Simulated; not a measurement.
**The GaAs/GaP superlattice along [001]: levels across the interface**

Wanted: how the levels line up in the GaAs/GaP superlattice along [001].

Program: an electronic-structure code. Level of theory: DFT, LDA, plane-wave PAW, default files, scalar-relativistic. Results are calculated unless marked as measured.

Most raw output is cut from this account.

## (1) The starting structure

The cell holds 16 atoms: 8 Ga, 4 As and 4 P. Cell: a = 3.926 Å, b = 3.926 Å, c = 22.208 Å, α = 90.0°, β = 90.0°, γ = 90.0°. It derives from GaAs and GaP. How the cell was made: superlattice; lower half GaAs; upper half GaP; 8 atomic planes a side; in-plane lattice 5.5521 Å as the cubic edge; in-plane lattice (Å): 5.5521. The structure's axis is c.

Structure file:

```cif
data_structure
_symmetry_space_group_name_H-M 'P 1'
_symmetry_Int_Tables_number 1
_cell_length_a 3.9259
_cell_length_b 3.9259
_cell_length_c 22.2084
_cell_angle_alpha 90.000
_cell_angle_beta 90.000
_cell_angle_gamma 90.000
_cell_volume 342.30
loop_
_atom_site_label
_atom_site_type_symbol
_atom_site_fract_x
_atom_site_fract_y
_atom_site_fract_z
_atom_site_occupancy
Ga1 Ga 0.00000 0.00000 0.00000 1
As2 As 0.50000 0.00000 0.06490 1
Ga3 Ga 0.50000 0.50000 0.12980 1
As4 As 0.00000 0.50000 0.19471 1
Ga5 Ga 0.00000 0.00000 0.25961 1
As6 As 0.50000 0.00000 0.32451 1
Ga7 Ga 0.50000 0.50000 0.38941 1
As8 As 0.00000 0.50000 0.45431 1
Ga9 Ga 0.00000 0.00000 0.51921 1
P10 P 0.50000 0.00000 0.57931 1
Ga11 Ga 0.50000 0.50000 0.63941 1
P12 P 0.00000 0.50000 0.69951 1
Ga13 Ga 0.00000 0.00000 0.75961 1
P14 P 0.50000 0.00000 0.81971 1
Ga15 Ga 0.50000 0.50000 0.87980 1
P16 P 0.00000 0.50000 0.93990 1
```

## (2) Relaxation

Atoms near a foreign or missing neighbour move off the ideal sites, so they are relaxed first.

Contents of input.yaml:

```yaml
crystal:
  lattice:
    - [3.9259275598, 0.0, 0.0]
    - [0.0, 3.9259275598, 0.0]
    - [0.0, 0.0, 22.2084]
  atoms:
    - { symbol: Ga, position: [0.0, 0.0, 0.0] }
    - { symbol: As, position: [0.5, 0.0, 0.0649017939] }
    - { symbol: Ga, position: [0.5, 0.5, 0.1298035878] }
    - { symbol: As, position: [0.0, 0.5, 0.1947053817] }
    - { symbol: Ga, position: [0.0, 0.0, 0.2596071757] }
    - { symbol: As, position: [0.5, 0.0, 0.3245089696] }
    - { symbol: Ga, position: [0.5, 0.5, 0.3894107635] }
    - { symbol: As, position: [0.0, 0.5, 0.4543125574] }
    - { symbol: Ga, position: [0.0, 0.0, 0.5192143513] }
    - { symbol: P, position: [0.5, 0.0, 0.5793125574] }
    - { symbol: Ga, position: [0.5, 0.5, 0.6394107635] }
    - { symbol: P, position: [0.0, 0.5, 0.6995089696] }
    - { symbol: Ga, position: [0.0, 0.0, 0.7596071757] }
    - { symbol: P, position: [0.5, 0.0, 0.8197053817] }
    - { symbol: Ga, position: [0.5, 0.5, 0.8798035878] }
    - { symbol: P, position: [0.0, 0.5, 0.9399017939] }
kpoints:
  mp_grid: { grid: [6, 6, 2] }
scf:
  occupations: { method: fermi_dirac, width: 0.02 }
  n_extra_bands: 16
hamiltonian:
  xc: lda
  pseudopotentials: { kind: paw }
output:
  forces: true
relax:
  f_tol: 0.03
  max_steps: 40
  cell: { fix: [a, b, angles] }
```

Run with:

```sh
> dft run input.yaml --threads 3 --pin off --max-ram 8192MiB --backend cpu --events-out ev --progress --plain --runs-dir out
```

Run time: 91 s. Hardware: 3 threads of Intel Xeon at 2.80GHz (Skylake/Cascade Lake), shared host; peak memory 1.2 GiB.

Relaxation path:

| step | energy less that of the first step (eV) | largest force component (eV/Å) | pressure (GPa) | volume (Å³) |
| --- | --- | --- | --- | --- |
| 1 | 0.0000 | 0.0520 | -2.32 | 342.30 |
| 2 | -0.0551 | 0.0326 | -0.83 | 335.52 |
| 3 | -0.0554 | 0.0023 | -0.80 | 335.38 |
| 4* | -0.0540 | 0.0023 | -0.80 | 335.38 |

Relaxation steps marked * repeat the geometry before them on a plane-wave basis chosen anew for their cell, so energy and pressure can jump there.

The run keeps the 8 symmetry operations that it works with, so distortions that break them were not tested.

| cell as run | before | after | change |
| --- | --- | --- | --- |
| a (Å) | 3.926 | 3.926 | +0.0 % |
| b (Å) | 3.926 | 3.926 | +0.0 % |
| c (Å) | 22.208 | 21.759 | -2.0 % |
| volume (Å³/atom) | 21.39 | 20.96 | -2.0 % |

Final coordinates:

```cif
data_structure
_symmetry_space_group_name_H-M 'P 1'
_symmetry_Int_Tables_number 1
_cell_length_a 3.9259
_cell_length_b 3.9259
_cell_length_c 21.7594
_cell_angle_alpha 90.000
_cell_angle_beta 90.000
_cell_angle_gamma 90.000
_cell_volume 335.38
loop_
_atom_site_label
_atom_site_type_symbol
_atom_site_fract_x
_atom_site_fract_y
_atom_site_fract_z
_atom_site_occupancy
Ga1 Ga 0.00000 0.00000 0.00044 1
As2 As 0.50000 0.00000 0.06524 1
Ga3 Ga 0.50000 0.50000 0.12996 1
As4 As 0.00000 0.50000 0.19479 1
Ga5 Ga 0.00000 0.00000 0.25961 1
As6 As 0.50000 0.00000 0.32443 1
Ga7 Ga 0.50000 0.50000 0.38925 1
As8 As 0.00000 0.50000 0.45398 1
Ga9 Ga 0.00000 0.00000 0.51878 1
P10 P 0.50000 0.00000 0.57899 1
Ga11 Ga 0.50000 0.50000 0.63926 1
P12 P 0.00000 0.50000 0.69943 1
Ga13 Ga 0.00000 0.00000 0.75961 1
P14 P 0.50000 0.00000 0.81979 1
Ga15 Ga 0.50000 0.50000 0.87996 1
P16 P 0.00000 0.50000 0.94022 1
```

This step gave:

```yaml
free_energy: -51660.0715 eV
fermi_energy: 8.216 eV
gap_by_band_count: 0.9817 eV
symmetry_operations: 8
pressure: -0.8044 GPa
```

The relaxation ends with a largest force component of 0.0023 eV/Å.

## (3) Bands by layer

The main run: states along the in-plane path, weighed by the side they lie on, with the projected DOS and the planar potential.

Contents of input.yaml:

```yaml
crystal:
  lattice:
    - [3.9259275598, 0.0, 0.0]
    - [0.0, 3.9259275598, 0.0]
    - [0.0, 0.0, 21.7594207531]
  atoms:
    - { symbol: Ga, position: [0.0, 0.0, 0.0004393108] }
    - { symbol: As, position: [0.5, 0.0, 0.0652374599] }
    - { symbol: Ga, position: [0.5, 0.5, 0.1299628945] }
    - { symbol: As, position: [0.0, 0.5, 0.194787712] }
    - { symbol: Ga, position: [0.0, 0.0, 0.2596071757] }
    - { symbol: As, position: [0.5, 0.0, 0.3244266393] }
    - { symbol: Ga, position: [0.5, 0.5, 0.3892514568] }
    - { symbol: As, position: [0.0, 0.5, 0.4539768914] }
    - { symbol: Ga, position: [0.0, 0.0, 0.5187750405] }
    - { symbol: P, position: [0.5, 0.0, 0.5789902879] }
    - { symbol: Ga, position: [0.5, 0.5, 0.6392551532] }
    - { symbol: P, position: [0.0, 0.5, 0.6994259201] }
    - { symbol: Ga, position: [0.0, 0.0, 0.7596071757] }
    - { symbol: P, position: [0.5, 0.0, 0.8197884312] }
    - { symbol: Ga, position: [0.5, 0.5, 0.8799591982] }
    - { symbol: P, position: [0.0, 0.5, 0.9402240634] }
kpoints:
  mp_grid: { grid: [6, 6, 2] }
scf:
  occupations: { method: fermi_dirac, width: 0.02 }
  n_extra_bands: 18
hamiltonian:
  xc: lda
  pseudopotentials: { kind: paw }
output:
  forces: true
  stress: true
  write_potential: true
  volumetric_format: []
  dos:
    projected: true
    de: 0.05
    e_range: [-30, 12]
    nscf_kmesh: { grid: [10, 10, 2] }
    method: { smearing: { sigma: 0.1, scheme: gaussian } }
  eigenstates:
    kpoints:
      - [0.5, 0.5, 0.0]
      - [0.46428571, 0.46428571, 0.0]
      - [0.42857143, 0.42857143, 0.0]
      - [0.39285714, 0.39285714, 0.0]
      - [0.35714286, 0.35714286, 0.0]
      - [0.32142857, 0.32142857, 0.0]
      # [... 26 more points ...]
      - [0.5, 0.4, 0.0]
      - [0.5, 0.45, 0.0]
    e_range: [-8.0, 6.0]
    unfold:
      supercell_matrix: [[1, 0, 0], [0, 1, 0], [0, 0, 1]]
      layers: { axis: 3, edges: [0.13471, 0.31961, 0.63951, 0.81961] }
```

The job ended after 3.1 min (3 threads; peak memory 1.6 GiB).

This step gave:

```
pressure                                       : -0.8045 GPa
gap on the k-mesh                              : 0.9817 eV
zero of energy                                 : valence-band maximum
share of occupied states in no projected shell : 0.0023 of the occupied states in the window
```

A(k,E), total over k along the path and E. Zero: valence-band maximum.

Ten even steps from '0' (0.1 eV⁻¹) to '9' (11.9 eV⁻¹), each cell a mean:
```
02125415666465545320000000232420510
54335685477523331200111122115220055
55353310116775456544333334575533355
12642111000444445554543331200257521
43211100000034344223233212000000234
00000000000002421000000110000000000
00000000000000000000000000000000000
00000000001123432111000000000000000
00000000023434345544221100000000000
00000002553243323233455777200000000
00000145314532322335678555763000000
00014752222136664543433433556740000
34597335434665546332221244543378643
99964320144544344622123200158545899
97422345656210001242200122223665689
23454434530022221013121000000023332
00001122101210001200210000000000000
00000121021000000020120000000000000
00001302200000000002012122210000000
00023221012222222220211412233310000
23564333210000000013355355556798532
88533211001111111110001222221113688
```
Columns: k along the path (Å⁻¹) from 0 to 2.73; rows upwards: E (eV) from -7.21 to 3.61.

A(k,E), GaAs middle over k along the path and E. Zero: valence-band maximum.

Values in eV⁻¹, 12 rows by 16 columns, each cell a mean:
```
0.63 0.68 1.13 1.13 1.29 1.11 0.96 0.86 0.27 0.13 0.19 0.30 0.47 0.64 0.42 0.65
0.92 1.01 0.64 0.33 0.45 1.32 1.12 1.19 0.95 0.78 0.67 0.66 0.80 1.06 1.10 0.91
0.71 0.41 0.22 0.08 0.04 0.25 0.79 0.53 0.35 0.44 0.44 0.33 0.12 0.09 0.39 0.71
0.05 0.04 0.03 0.03 0.05 0.10 0.32 0.18 0.10 0.06 0.06 0.06 0.03 0.03 0.04 0.05
0.03 0.03 0.04 0.11 0.54 0.91 1.05 1.09 0.93 0.65 0.48 0.20 0.06 0.03 0.03 0.03
0.04 0.06 0.34 0.93 0.84 0.81 0.61 0.55 0.72 1.23 1.45 1.59 1.07 0.21 0.06 0.04
0.41 1.12 1.23 0.84 0.73 1.14 1.50 1.30 0.85 0.48 0.42 0.71 1.02 1.32 0.97 0.39
2.21 1.24 0.79 0.76 1.15 0.65 0.22 0.52 0.71 0.44 0.41 0.36 0.71 1.23 1.43 2.25
0.39 0.62 0.68 0.72 0.36 0.31 0.36 0.32 0.37 0.41 0.20 0.09 0.08 0.18 0.53 0.37
0.05 0.07 0.32 0.37 0.35 0.12 0.05 0.11 0.30 0.39 0.25 0.08 0.06 0.05 0.05 0.05
0.10 0.44 0.63 0.43 0.34 0.35 0.36 0.36 0.38 0.44 0.67 0.83 0.90 0.77 0.25 0.10
1.34 1.03 0.58 0.43 0.27 0.22 0.22 0.22 0.31 0.55 0.75 0.78 0.73 0.82 1.26 1.35
```
Columns: k along the path (Å⁻¹) from 0 to 2.73; rows upwards: E (eV) from -7.21 to 3.61.

A(k,E), GaP middle over k along the path and E. Zero: valence-band maximum.

Ten even steps from '_' (0.03 eV⁻¹) to '@' (2.41 eV⁻¹), each cell a mean:
```
__....::====..++##**====++======++::--______________::--::==::__==..__
++==--::==++##====@@**==..::::::....______..............++::::____==++
++==--==----..__....%%++**========++--::......::::==++**====------++++
..::++--::__....______**--::::::==------++++==----..::____::++**++::..
==--........____________**==::--==------::::::....::____________::--==
__________________________==**==..____________....____________________
______________________________________________________________________
______________________....::::::..____________________________________
__________________::::--::--::----==--::..____________________________
______________..====--..==--------::----====--::::::..________________
____________--==--..--++::::--::::--::==++**%%##%%**--==::____________
________::**++::::::::..--++++**====--------==++--++##==++**::________
::::==####----==------==++------==::==----::..::--==++==::--####==::::
####@@##----..__..----==++******++##--::..::::..____..**##----++%%####
@@%%--::::::----==++##==::......::::==::::______::::::::--##==--==%%@@
::==++++======++**==..__::::::::..__..--..::..______________--======::
______....::::::..__..::..______..::____::..__________________________
__________..::..__::..______________::__....__..______________________
__________::__..::____________________::__..::..::::::..______________
________--::::..__..::::::::::::::::::__::....--....::----::__________
____::++--::::::::..________________..--==++++--======++**##@@++..____
%%@@##==--::::....________________________....--------::::..::++@@@@%%
```
Columns: k along the path (Å⁻¹) from 0 to 2.73; rows upwards: E (eV) from -7.21 to 3.61.

Peaks of A(k,E) at the labelled points: for each region the eleven nearest the zero at most, each over 6 % of that point's highest, less those above the energy where the solved bands run out; weight and spread sum the levels within three half widths or 0.3 eV, so near peaks share levels. Peaks of the spectral function, the first 40 of 85 rows:

| point | weight on | E (eV) | A (1/eV) | weight near the peak | rms spread of levels (eV) |
| --- | --- | --- | --- | --- | --- |
| M | total | -6.95 | 12.05 | 8 | 0.15 |
| M | total | -3.65 | 10.59 | 4 | 0.069 |
| M | total | -3.27 | 23.06 | 8 | 0.043 |
| M | total | -2.77 | 13.95 | 4 | 0.004 |
| M | total | 1.37 | 7.474 | 4 | 0.123 |
| M | total | 1.61 | 7.553 | 4 | 0.123 |
| M | total | 2.57 | 14.7 | 8 | 0.12 |
| M | total | 2.79 | 14.75 | 8 | 0.12 |
| M | GaAs middle | -6.79 | 3.821 | 1.415 | 0.058 |
| M | GaAs middle | -3.75 | 0.993 | 0.311 | 0.066 |
| M | GaAs middle | -3.63 | 0.971 | 0.311 | 0.066 |
| M | GaAs middle | -3.23 | 4.569 | 1.693 | 0.048 |
| M | GaAs middle | -2.77 | 2.984 | 0.858 | 0.004 |
| M | GaAs middle | 1.37 | 1.418 | 0.75 | 0.123 |
| M | GaAs middle | 1.61 | 1.397 | 0.75 | 0.123 |
| M | GaAs middle | 2.57 | 2.622 | 1.437 | 0.12 |
| M | GaAs middle | 2.79 | 2.676 | 1.437 | 0.12 |
| M | GaP middle | -7.15 | 3.733 | 1.47 | 0.08 |
| M | GaP middle | -3.65 | 3.067 | 1.23 | 0.068 |
| M | GaP middle | -3.27 | 3.472 | 1.161 | 0.044 |
| M | GaP middle | -2.77 | 2.112 | 0.6 | 0.004 |
| M | GaP middle | 1.37 | 1.286 | 0.701 | 0.123 |
| M | GaP middle | 1.61 | 1.352 | 0.701 | 0.123 |
| M | GaP middle | 2.57 | 2.794 | 1.49 | 0.118 |
| M | GaP middle | 2.79 | 2.717 | 1.49 | 0.118 |
| Γ | total | -2.73 | 8.235 | 4 | 0.112 |
| Γ | total | -2.51 | 8.178 | 4 | 0.112 |
| Γ | total | -1.83 | 16.91 | 6 | 0.043 |
| Γ | total | -0.79 | 10.28 | 4 | 0.054 |
| Γ | total | -0.01 | 9.812 | 3 | 0.014 |
| Γ | total | 1.01 | 10.07 | 4 | 0.121 |
| Γ | total | 1.29 | 5.396 | 4 | 0.199 |
| Γ | total | 1.49 | 5.126 | 3 | 0.203 |
| Γ | total | 1.79 | 7.455 | 3 | 0.14 |
| Γ | total | 2.21 | 7.429 | 2 | 0.014 |
| Γ | total | 2.57 | 6.381 | 2 | 0.045 |
| Γ | GaAs middle | -2.51 | 2.591 | 0.806 | 0.042 |
| Γ | GaAs middle | -1.85 | 3.132 | 1.143 | 0.045 |
| Γ | GaAs middle | -0.81 | 1.636 | 0.619 | 0.054 |
| Γ | GaAs middle | -0.03 | 2.477 | 0.773 | 0.012 |

The DOS has structure finer than the step of the table below, so its rows give means over 1 eV, whole bins alone (the curve runs from -16.8 to 3.36 eV). Peaks (eV: height): total -14.8: 304; Ga 4p -10.3: 2.54, -9.9: 1.94, -2.7: 3.93, 2.4: 4.48; P 3p -6.7: 3.81, -2.3: 4.32, -1.9: 3.91, -1.2: 2.99; As 4p -6.6: 3.50, -2.3: 3.79, -1.8: 3.78, -1.2: 3.84; Ga 4s -10.7: 1.22, -6.6: 6.86, 2.4: 3.24.

The DOS by E, zero at the valence-band maximum; means over each step; 7 of 8 lines; values in states/eV/cell:

| E (eV) | total | Ga 4p | P 3p | As 4p | Ga 4s | As 4s | P 3s |
| --- | --- | --- | --- | --- | --- | --- | --- |
| -16 | 0 | 0 | 0 | 0 | 0 | 0 | 0 |
| -15 | 80.0 | 0.107 | 0.161 | 0.142 | 0.0271 | 0.265 | 0.220 |
| -14 | 0.0212 | 0 | 0 | 2.2e-5 | 0 | 0 | 0 |
| -13 | 0.472 | 0.0456 | 0.00347 | 0.00666 | 0.167 | 0.168 | 0.0736 |
| -12 | 3.19 | 0.625 | 0.0586 | 0.0730 | 0.798 | 0.959 | 0.579 |
| -11 | 7.31 | 1.68 | 0.132 | 0.122 | 1.09 | 2.56 | 1.44 |
| -10 | 5.03 | 1.35 | 0.0657 | 0.0273 | 0.341 | 1.00 | 2.04 |
| -9 | 0 | 3.9e-5 | 0 | 0 | 0 | 0 | 7.7e-5 |
| -8 | 0 | 0 | 0 | 0 | 0 | 0 | 0 |
| -7 | 5.85 | 0.458 | 1.43 | 1.10 | 2.58 | 0.0872 | 0.124 |
| -6 | 5.58 | 0.579 | 1.08 | 1.31 | 2.01 | 0.250 | 0.280 |
| -5 | 2.22 | 0.237 | 0.497 | 0.483 | 0.629 | 0.165 | 0.175 |
| -4 | 6.35 | 1.98 | 2.03 | 1.51 | 0.461 | 0.137 | 0.154 |
| -3 | 10.1 | 3.22 | 3.27 | 2.84 | 0.438 | 0.120 | 0.131 |
| -2 | 10.9 | 3.19 | 3.67 | 3.54 | 0.255 | 0.0733 | 0.0740 |
| -1 | 6.15 | 1.48 | 1.87 | 2.57 | 0.0797 | 0.0247 | 0.0248 |
| 0 | 0.806 | 0.135 | 0.225 | 0.426 | 0.00294 | 7.3e-4 | 0.00148 |
| 1 | 0.677 | 0.225 | 0.0750 | 0.0306 | 0.163 | 0.0498 | 0.0763 |
| 2 | 8.32 | 2.57 | 1.05 | 0.894 | 1.83 | 0.532 | 0.614 |

Sums over each group's atoms; a table of it gives point samples, which can step over narrow peaks. The DOS of the group by E, zero at the valence-band maximum; 7 of 17 lines; values in states/eV:

| E (eV) | other atoms: Ga 4p | other atoms: P 3p | other atoms: As 4p | other atoms: Ga 4s | other atoms: As 4s | other atoms: P 3s | GaP middle: P 3p |
| --- | --- | --- | --- | --- | --- | --- | --- |
| -16 | 0 | 0 | 0 | 0 | 0 | 0 | 0 |
| -15 | 0.279 | 0.296 | 0.149 | 0.0735 | 0.751 | 0.627 | 0.110 |
| -14 | 0 | 0 | 0 | 0 | 0 | 0 | 0 |
| -13 | 0.00234 | 2.0e-4 | 3.0e-4 | 0.0239 | 0.0259 | 0.00686 | 4.7e-5 |
| -12 | 0.464 | 0.0451 | 0.0531 | 0.599 | 0.689 | 0.429 | 0.0142 |
| -11 | 1.23 | 0.0946 | 0.106 | 0.857 | 2.16 | 0.855 | 0.0295 |
| -10 | 1.21 | 0.0477 | 0.0240 | 0.238 | 0.345 | 2.27 | 0.0161 |
| -9 | 0 | 0 | 0 | 0 | 0 | 0 | 0 |
| -8 | 0 | 0 | 0 | 0 | 0 | 0 | 0 |
| -7 | 0.0903 | 0.747 | 0.252 | 1.10 | 0.0122 | 0.0335 | 0.289 |
| -6 | 0.369 | 0.752 | 0.807 | 1.28 | 0.187 | 0.219 | 0.244 |
| -5 | 0.165 | 0.390 | 0.363 | 0.497 | 0.131 | 0.144 | 0.127 |
| -4 | 1.88 | 1.99 | 1.13 | 0.262 | 0.0706 | 0.0929 | 0.740 |
| -3 | 2.27 | 2.42 | 1.91 | 0.338 | 0.108 | 0.101 | 0.774 |
| -2 | 2.30 | 2.69 | 2.55 | 0.211 | 0.0615 | 0.0616 | 0.917 |
| -1 | 0.993 | 1.21 | 1.81 | 0.0540 | 0.0173 | 0.0157 | 0.413 |
| 0 | 0.0503 | 0.0869 | 0.197 | 3.2e-4 | 1.1e-4 | 1.4e-4 | 0.0240 |
| 1 | 0.0664 | 0.0274 | 0.00536 | 0.0646 | 0.0158 | 0.0301 | 0.0122 |
| 2 | 1.89 | 0.835 | 0.626 | 1.44 | 0.398 | 0.526 | 0.256 |
| 3 | 1.66 | 0.790 | 1.01 | 1.29 | 0.328 | 0.299 | 0.273 |

Simulated valence spectra by photon energy, shown to 13 eV, since a deeper line would dwarf them at some energies; the 100 % can be that line's tail at the edge; this run's widths, added to any smearing of the DOS itself: Gaussian 0.15 eV, Lorentzian 0.1 eV plus 0.05 an eV of depth. Table of intensity by binding energy, zero at the valence-band maximum; values in % of the maximum within 13 eV:

| binding energy (eV) | 21.2 eV | 60 eV | 1486.7 eV | 5950 eV |
| --- | --- | --- | --- | --- |
| -1.0 | 1.29 | 2.09 | 2.11 | 0.929 |
| -0.5 | 2.10 | 2.51 | 2.70 | 1.26 |
| 0.0 | 10.4 | 5.18 | 7.55 | 3.98 |
| 0.5 | 32.4 | 13.8 | 20.8 | 11.5 |
| 1.0 | 65.4 | 27.3 | 41.1 | 23.3 |
| 1.5 | 89.4 | 40.7 | 57.4 | 33.2 |
| 2.0 | 95.4 | 46.6 | 62.7 | 36.9 |
| 2.5 | 99.2 | 49.5 | 67.7 | 41.6 |
| 3.0 | 80.9 | 43.9 | 58.8 | 37.7 |
| 3.5 | 67.5 | 36.8 | 52.0 | 34.9 |
| 4.0 | 49.3 | 32.8 | 41.3 | 28.4 |
| 4.5 | 18.3 | 17.2 | 23.7 | 20.1 |
| 5.0 | 17.3 | 18.3 | 27.7 | 26.0 |
| 5.5 | 20.1 | 20.9 | 33.2 | 32.2 |
| 6.0 | 30.3 | 29.4 | 49.9 | 50.6 |
| 6.5 | 48.2 | 43.9 | 77.9 | 82.4 |
| 7.0 | 23.2 | 28.5 | 43.4 | 44.7 |
| 7.5 | 5.74 | 12.6 | 15.4 | 12.3 |
| 8.0 | 2.80 | 11.1 | 12.0 | 7.68 |
| 8.5 | 2.04 | 12.4 | 12.9 | 7.74 |
| 9.0 | 2.10 | 15.7 | 17.0 | 10.8 |
| 9.5 | 3.84 | 25.3 | 30.6 | 22.8 |
| 10.0 | 9.10 | 48.8 | 67.7 | 59.1 |
| 10.5 | 11.6 | 62.9 | 97.4 | 96.3 |
| 11.0 | 8.74 | 61.5 | 94.4 | 93.3 |
| 11.5 | - | 57.8 | 78.6 | 69.6 |
| 12.0 | - | 60.7 | 69.8 | 50.3 |
| 12.5 | - | 73.1 | 69.9 | 35.2 |

(Part 1 of 2 ends here.)

[Logs are printed without paths, hosts, clocks, repeated set-up lines and the standing remarks that a program may print on its own settings, such as how far it seeks lower states.]

[Hosts, paths, dates, database ids (printed as entryN), source tags and the programs' standing remarks are cut or masked in the printed files.]

[Maps of the electrostatic potential energy from the program leave out the sawtooth potential of an applied field or a dipole correction, so their vacuum need not be flat; work functions include it.]
